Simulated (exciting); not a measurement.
Consider Bi2O3, space group P-3m1.

```xyz
5
Lattice="3.8535 0.0000 0.0000 -1.9268 3.3372 0.0000 0.0000 0.0000 5.9273" Properties=species:S:1:pos:R:3 pbc="T T T"
Bi    0.0000    2.2248    1.4434
Bi    1.9268    1.1124    4.4839
O     0.0000    0.0000    0.0000
O     0.0000    2.2248    3.7432
O     1.9268    1.1124    2.1841
```

Absorber: atom 4, with 1 Bi at 2.30 Å and 3 Bi at 2.34 Å (tetrahedral, site symmetry 3m). Method: exciting, all-electron LAPW+lo, LDA, exchange and screened direct term (singlet BSE), 4×4×3 shifted k points, 27 conduction bands, |G+q| up to 3 bohr⁻¹, full RPA screening with nempty = 54, Lorentzian half width 0.45 eV.

**Question.** Predict the O K near-edge structure at this level.

Bound core exciton? Undecided on this mesh: the first bright state (over 5 % of the brightest) lies at -0.16 eV from the Kohn–Sham onset; weaker or dark states reach down to -0.29 eV. Maxima (height): 1.5 eV (0.90), 2.4 eV (0.83), 6.6 eV (0.15), 12.4 eV (0.29) and 15.2 eV (0.27).

Energy from the Kohn–Sham onset, core level to the lowest empty state found on the meshes used; Im ε in relative units:

| E (eV) | Im ε |
| --- | --- |
| -3.5 | 0.02 |
| -3.0 | 0.03 |
| -2.5 | 0.03 |
| -2.0 | 0.05 |
| -1.5 | 0.06 |
| -1.0 | 0.10 |
| -0.5 | 0.19 |
| 0.0 | 0.39 |
| 0.5 | 0.69 |
| 1.0 | 0.84 |
| 1.5 | 0.90 |
| 2.0 | 0.82 |
| 2.5 | 0.83 |
| 3.0 | 0.65 |
| 3.5 | 0.51 |
| 4.0 | 0.38 |
| 4.5 | 0.24 |
| 5.0 | 0.14 |
| 5.5 | 0.10 |
| 6.0 | 0.11 |
| 6.5 | 0.15 |
| 7.0 | 0.15 |
| 7.5 | 0.14 |
| 8.0 | 0.13 |
| 8.5 | 0.15 |
| 9.0 | 0.15 |
| 9.5 | 0.15 |
| 10.0 | 0.17 |
| 10.5 | 0.20 |
| 11.0 | 0.21 |
| 11.5 | 0.21 |
| 12.0 | 0.25 |
| 12.5 | 0.29 |
| 13.0 | 0.25 |
| 13.5 | 0.22 |
| 14.0 | 0.24 |
| 14.5 | 0.25 |
| 15.0 | 0.26 |
| 15.5 | 0.25 |
| 16.0 | 0.21 |
| 16.5 | 0.18 |
| 17.0 | 0.15 |
| 17.5 | 0.11 |
| 18.0 | 0.09 |

A mesh of 48 points doesn't converge binding energies, and fine structure above the first lines is partly noise of the mesh. The kernel cutoff is low for a compact core orbital, so the effect of exchange is a lower bound. The zero comes from the shifted mesh, which comes near the band minimum without meeting it. The structure is a Materials Project entry, computed there, and may be a hypothetical form.

Measured cost of this study's runs, whether or not they are used above (exciting, LDA, LAPW, Bi2O3, 5 atoms, k-mesh 4×4×3), all on 2 MPI ranks of Arm Neoverse V2, shared host:

| run | empty bands | runs | wall time |
| --- | --- | --- | --- |
| SCF | – | 2 | 38 to 44 s each |
| core-level BSE | 27 | 1 | 18 min |

Each time is that of one step. Some steps read the files of earlier runs, which need not all be listed here.

[Banner, clock and machine lines of the logs are left out without a mark of their own.]

[Logs are printed without paths, hosts, clocks, repeated set-up lines and the standing remarks that a program may print on its own settings, such as how far it seeks lower states.]

[Hosts, paths, dates, database ids (printed as entryN), source tags and the programs' standing remarks are cut or masked in the printed files.]
